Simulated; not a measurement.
# Dielectric function and optical constants of BeSe

Aim: the dielectric function of BeSe, and the optical constants that follow from it. The cell comes from an older database entry, whose edges can differ from later determinations, mostly by under a per cent.

Main program and level: unnamed code; DFT, PBE, plane-wave PAW, default files, scalar-relativistic, independent-particle optical response without local fields.

The database entry behind the starting cell differs from later determinations by our own check (about 1.3 % short), so it need not match the best structure at ambient conditions.

### 1. Starting point

Symmetry: F-43m, No. 216, cubic system. The conventional cell has a = 5.070 Å, b = 5.070 Å, c = 5.070 Å, α = 90.00°, β = 90.00°, γ = 90.00°. Nearest to Se lie 4 Be at 2.20 Å. Nearest to Be lie 4 Se at 2.20 Å. Farther neighbours and most contacts between anions are not listed.

### 2. Ground state and bands

First the ground state: is it a metal or has it a gap?

This step: DFT, PBE, plane-wave PAW, default files, scalar-relativistic, ground state.

File input.yaml:

```yaml
crystal:
  lattice:
    - [0.0, 2.535, 2.535]
    - [2.535, 0.0, 2.535]
    - [2.535, 2.535, 0.0]
  atoms:
    - { symbol: Se, position: [0.75, 0.75, 0.75] }
    - { symbol: Be, position: [0.0, 0.0, 0.0] }
kpoints:
  mp_grid: { grid: [8, 8, 8] }
  band_path:
    path:
      - [[0.0, 0.0, 0.0], [0.5, 0.0, 0.5], [0.5, 0.25, 0.75], [0.375, 0.375, 0.75], [0.0, 0.0, 0.0], [0.5, 0.5, 0.5], [0.625, 0.25, 0.625], [0.5, 0.25, 0.75], [0.5, 0.5, 0.5], [0.375, 0.375, 0.75]]
      - [[0.625, 0.25, 0.625], [0.5, 0.0, 0.5]]
    npoints: 6
scf:
  occupations: { method: fermi_dirac, width: 0.05 }
  n_extra_bands: 6
hamiltonian:
  xc: pbe
  pseudopotentials: { kind: paw }
output:
  forces: true
  stress: true
  populations: true
  write_bands: true
  write_density: true
  write_potential: true
  elf: true
  volumetric_format: npy
```

Run with:

```bash
> dft run input.yaml --threads 4 --pin off --max-ram 8192MiB --backend cpu --events-out ev --progress --plain --runs-dir out
```

Numbers of over 12 decimals in the logs are rounded to 6 here.

Output:

```text
scf.n_extra_bands = 6 over 9 filled bands (N_el = 18.0): the run solves 15 bands
Engine: dft, x86_64-unknown-linux-gnu
Pseudopotentials: kind: paw
Pseudopotential: Se, paw, valence charge 16, recommended cutoff 420 eV (normal), Se.paw
Pseudopotential: Be, paw, valence charge 2, recommended cutoff 420 eV (normal), Be.paw
Functional definition: PBE
  parameter kappa = 0.804
  parameter beta = 0.066725
  exchange = pbe_x(kappa = kappa, mu = beta*pi^2/3)
  correlation = pbe_c(beta = beta)
Crystal: 2 atoms, lattice volume = 32.581 Å³
Basis set: ecut = 420 eV, 609 PW (Γ), exchange–correlation on 48×48×48 points (8 copies of the dense FFT grid, shifted against one another)
Bands: 15, of which v1, the nominal top of the filled ones, is band 9 counted from 1 (8 counted from 0)
Symmetry: 24 space group operations
Space group: F-43m (ITA 216), of the structure as read, at distance tolerance 3.2e-5 Å
k-points: 29 of 512 (time reversal used)
Non-local potential: Se, projectors of the file, l = 0: 2, l = 1: 2, l = 2: 3, l = 3: 1
Non-local potential: Be, projectors of the file, l = 0: 2, l = 1: 2, l = 2: 1
PAW form: soft (Blöchl's): semilocal exchange-correlation on the pseudo side does not see the compensation charge
PAW one-centre angular grid: Se, 590 points (default); XC on 64 Gauss nodes
PAW one-centre angular grid: Be, 110 points (default); XC on 64 Gauss nodes
Initial density: superposition of atomic densities (neutral atoms: chi_scale 0, normalization atom), corrected by the library's trained network
Initial wavefunctions: pseudopotential atomic-orbital guess
Functional: x = pbe(κ = 0.804, μ = 0.219515), c = pbe(β = 0.066725)
SCF iter   1: F=—  HF=-5563.403496 eV  |F-HF|=—  |Δ(HF+E_count)|=         —  Δρ=5.18e-4  dr2=6.05e-5  ethr=1.77e-3  ⟨swp⟩=6.0  Hψ=2550  notcnv=0
preconditioner: auto → none  [insulator: Δε(μ)=2.533 eV  Ē_g=14.339 eV  σ=0.050 eV  W_gap=1.00  n_scr=8 (ndim 8)  ℏωp=18.4 eV  f_vac=0.008  D(μ)=0.00/eV (n_scr^D=0)  ε∞_Penn≈2.6]
SCF iter   2: F=—  HF=-5563.403505 eV  |F-HF|=—  |Δ(HF+E_count)|=   9.12e-6  Δρ=3.80e-4  dr2=5.27e-5  ethr=3.36e-7  ⟨swp⟩=2.0  Hψ=923  notcnv=0  defer=4
SCF iter   3: F=—  HF=-5563.403505 eV  |F-HF|=—  |Δ(HF+E_count)|=   8.08e-8  Δρ=1.19e-4  dr2=1.40e-6  ethr=2.93e-7  ⟨swp⟩=2.8  Hψ=647  notcnv=0  defer=4
SCF iter   4: F=—  HF=-5563.403513 eV  |F-HF|=—  |Δ(HF+E_count)|=   8.33e-6  Δρ=5.59e-5  dr2=8.34e-7  ethr=7.80e-9  ⟨swp⟩=2.0  Hψ=501  notcnv=0  defer=4
SCF iter   5: F=—  HF=-5563.403514 eV  |F-HF|=—  |Δ(HF+E_count)|=   8.87e-7  Δρ=1.86e-5  dr2=1.51e-7  ethr=4.64e-9  ⟨swp⟩=2.1  Hψ=494  notcnv=0  defer=4
SCF iter   6: F=-5563.403514 eV  HF=-5563.403514 eV  |F-HF|=1.89e-8  |Δ(HF+E_count)|=   4.29e-8  Δρ=6.00e-6  dr2=1.77e-8  ethr=5.56e-10  ⟨swp⟩=10.0  Hψ=2776  notcnv=0
SCF 1 converged in 6 iterations: F = -5563.403514 eV  dr2 = 1.77e-8
  greatest PAW one-centre occupation: 1.000 electrons in one spin orbital (limit 2), on the Se atom at site 0 (counted from 0), in its partial waves of l = 2
NSCF: frozen V_eff on 62 k-points
SCF converged after 6 iterations
Free energy (F): -5563.403514 eV
Harris-Foulkes:  -5563.403514 eV  (|F-HF|=1.89e-8)
Internal energy: -5563.403514 eV  (E = F + TS)
E sigma→0 (E₀):  -5563.403514 eV
Fermi energy:    8.826974 eV
--- Per-component energies (eV) ---
  E_band       = -374.909467
  E_kinetic    = 140.663440
  E_local      = -2480.484550  (includes V_loc(G=0)·N_el)
  E_nonlocal   = -591.928775
  E_hartree    = 1229.029082
  E_xc         = -124.713250
  E_vxc        = -120.014666  (∫ρ·V_xc dr)
  E_paw        = -1970.254186  (= ΣΔE_a)
  E_vpaw       = 218.803688  (= ΣTr[D̂ρ^β])
  E_aug_tail   = -0.000582  (compensation charges beyond the density's cutoff)
  E_ewald      = -1765.714693
  E_smearing   = -0.000000  (= −TS)
  E_closure    = 0.000000  (closes the sum)
  Σ components = -5563.403514   (vs F -5563.403514, Δ=0.00e0)
--- Forces (eV/Å), atoms counted from 1 ---
  atom   1  Se     0.00000000     0.00000000     0.00000000
  atom   2  Be    -0.00000000     0.00000000     0.00000000
  max |Σ_I F_I| component: 3.62e-16 eV/Å
--- Stress (GPa, compression-positive) ---
        5.363236       0.000000      -0.000000
       -0.000000       5.363236       0.000000
       -0.000000       0.000000       5.363236
  P = ⅓ Tr σ = 5.3632 GPa (53.632 kbar)
--- Band table (eV; the first three rows and the last of 29) ---
  k-point 0: bands = [... 5 lower, -6.5332, 7.5573, 7.5573, 7.5573, 12.2522, 12.5712, 12.5712, 12.5712, ... 2 higher]
  k-point 1: bands = [... 5 lower, -6.3696, 6.1921, 7.3308, 7.3308, 12.2837, 12.9413, 12.9413, 13.9370, ... 2 higher]
  k-point 2: bands = [... 5 lower, -5.9222, 4.0054, 6.8904, 6.8904, 12.1859, 13.5084, 13.5084, 16.1998, ... 2 higher]
  k-point 28: bands = [... 5 lower, -4.5382, 2.9728, 3.5209, 4.0552, 13.7535, 14.8455, 14.9483, 15.8374, ... 2 higher]
--- Löwdin populations: 2 sites ---
  site symbol       q [e]
     0     Se     17.0638
     1     Be      0.6018
  spilling = 0.018577 (of n_electrons = 18.000000)
```

The job ended after 0.35 s (4 threads of AMD EPYC 9R45, shared host; peak memory 0.38 GiB).

Read-outs, printed or worked out from the files:

| Property | Result |
| --- | --- |
| free energy | -5563.4035 eV |
| Fermi energy | 8.827 eV |
| gap by band count | 2.535 eV |
| electrons | 18 |
| symmetry operations | 24 |
| pressure | 5.363 GPa |
| gap on the k-mesh | 2.535 eV |
| volume | 32.58 Å³ |
| gap on the path | 2.535 eV |
| least direct gap on the path | 4.695 eV |

There is a gap, 2.54 eV on the path, so no carriers' term is needed. The cell is left with a pressure of 5.4 GPa, as it stands unrelaxed at this level.

Electronic bands along the path, in eV, zero at the Fermi level; v1 is the highest filled band, c1 the lowest empty one:

```
    point     v3     v2     v1    c1    c2     c3     c4
        Γ  -1.27  -1.27  -1.27  3.42  3.74   3.74   3.74
  halfway  -4.30  -3.02  -3.02  2.47  4.60   6.91   6.91
        X  -6.58  -4.08  -4.08  1.27  2.92  10.81  10.81
  halfway  -6.33  -4.59  -4.46  2.52  3.99   9.00   9.53
        W  -5.85  -5.31  -4.77  4.93  6.02   6.12   7.01
  halfway  -6.03  -5.43  -4.16  3.42  5.76   7.34   8.18
        K  -6.12  -5.53  -3.62  2.45  5.64   8.67   9.11
  halfway  -5.06  -3.59  -1.93  4.20  4.95   5.42   6.72
        Γ  -1.27  -1.27  -1.27  3.42  3.74   3.74   3.74
  halfway  -4.82  -1.94  -1.94  3.36  4.68   4.68   7.37
        L  -7.26  -2.41  -2.41  3.23  4.72   4.72   8.86
  halfway  -6.87  -4.03  -2.93  3.40  5.74   6.13   8.55
        U  -6.12  -5.53  -3.62  2.45  5.64   8.67   9.11
  halfway  -6.03  -5.43  -4.16  3.42  5.76   7.34   8.18
        W  -5.85  -5.31  -4.77  4.93  6.02   6.12   7.01
  halfway  -6.74  -4.27  -3.26  4.23  4.56   7.28   8.64
        L  -7.26  -2.41  -2.41  3.23  4.72   4.72   8.86
  halfway  -6.87  -4.03  -2.93  3.40  5.74   6.13   8.55
        K  -6.12  -5.53  -3.62  2.45  5.64   8.67   9.11
jump to U  -6.12  -5.53  -3.62  2.45  5.64   8.67   9.11
  halfway  -6.45  -4.64  -3.96  1.77  3.58  10.11  10.24
        X  -6.58  -4.08  -4.08  1.27  2.92  10.81  10.81
```

The electronic bands as a text plot (rows in eV, shown from -7.3 to 7.3 only):

```
    7.0 |    +       ++   +  ++              +   +++        +
    6.4 |             +    ++  +            + +   +        +
    5.8 |            +++++ ++       ++      +  +++++  +    + +
    5.1 |  ++                ++           ++      + +  + ++
    4.5 |    +      +++        +++ ++++++++        +++++++    +
    3.9 |++   ++           +++++++++       +     +   ++   +
    3.3 |++     + +++  +  +     +++++++++++ ++         +++ ++  +
    2.7 |  +++   +      ++                    +++            +  +
    2.1 |     ++   +                                          +
    1.5 |       +++                                            ++
    0.9 |
    0.3 |
   -0.3 |
   -0.9 |
   -1.5 |**                    *******
   -2.1 | ***                ** ** *  ****              *
   -2.7 |    *             **  *          ***         ** ***
   -3.3 |  ** **         **  **     **     * ***     **   * **
   -3.9 |       ***    **      *            *   *   *      *  ***
   -4.5 |    *     ****    **         *      *   *** *      *  *
   -5.1 |     **    ****  *  **               *  ****         *
   -5.7 |            ***** **                  *****         *
   -6.3 |       *****   ***            *     ****   *       *****
   -7.0 |                               *****        *******
         Γ       X    W  K        Γ      L     U  W     L   K|U X
```

Electrostatic potential energy in the ac plane of a cell with a along [110], b along [-110] and c along [001] of the cube at fractional y = 0.000, with atoms of Se and Be within 0.2 Å of it. With pseudopotentials it is smooth inside the atoms' cores, unlike the true potential.

Values in eV, 8 rows by 16 columns, each cell a mean:
```
-21  -4   8  11  11   9   2 -17 -21  -4   8  11  11   9   2 -17
  6   9  11  12  12  11   9   7   6   9  11  12  12  11   9   7
 11  11  12  12  12  12  12  11  11  11  12  12  12  12  12  11
 12  12  11  10  10  11  12  12  12  12  11  10  10  11  12  12
 12  10   4  -4  -5   0   9  11  12  10   4  -4  -5   0   9  11
 10   6  -9  -3  -1  -9   1  10  10   6  -9  -3  -1  -9   1  10
  2   4  -7  -6  -4  -9   1   3   2   4  -7  -6  -4  -9   1   3
-28  -9   4   1   0   4  -1 -24 -28  -9   4   1   0   4  -1 -24
```

ELF in the ac plane of a cell with a along [110], b along [-110] and c along [001] of the cube at fractional y = 0.000, with atoms of Se and Be within 0.2 Å of it. It is the smooth field of the valence electrons, not physical close to the nuclei.

Ten even steps from '0' (0.01) to '9' (0.88), each cell a mean:
```
00234443100023444310
22110011222211001122
32100001233210000123
21000000122100000012
00000000000000000000
00001110000000111000
00135642000013564200
01478875200147887520
03688787510368878751
15874368731587436873
37983269843798326984
38996589953899658995
16998899831699889983
02788788400278878840
```

(Continued in part 2 of 2.)

[Logs are printed without paths, hosts, clocks, repeated set-up lines and the standing remarks that a program may print on its own settings, such as how far it seeks lower states.]

[Hosts, paths, dates, database ids (printed as entryN), source tags and the programs' standing remarks are cut or masked in the printed files.]
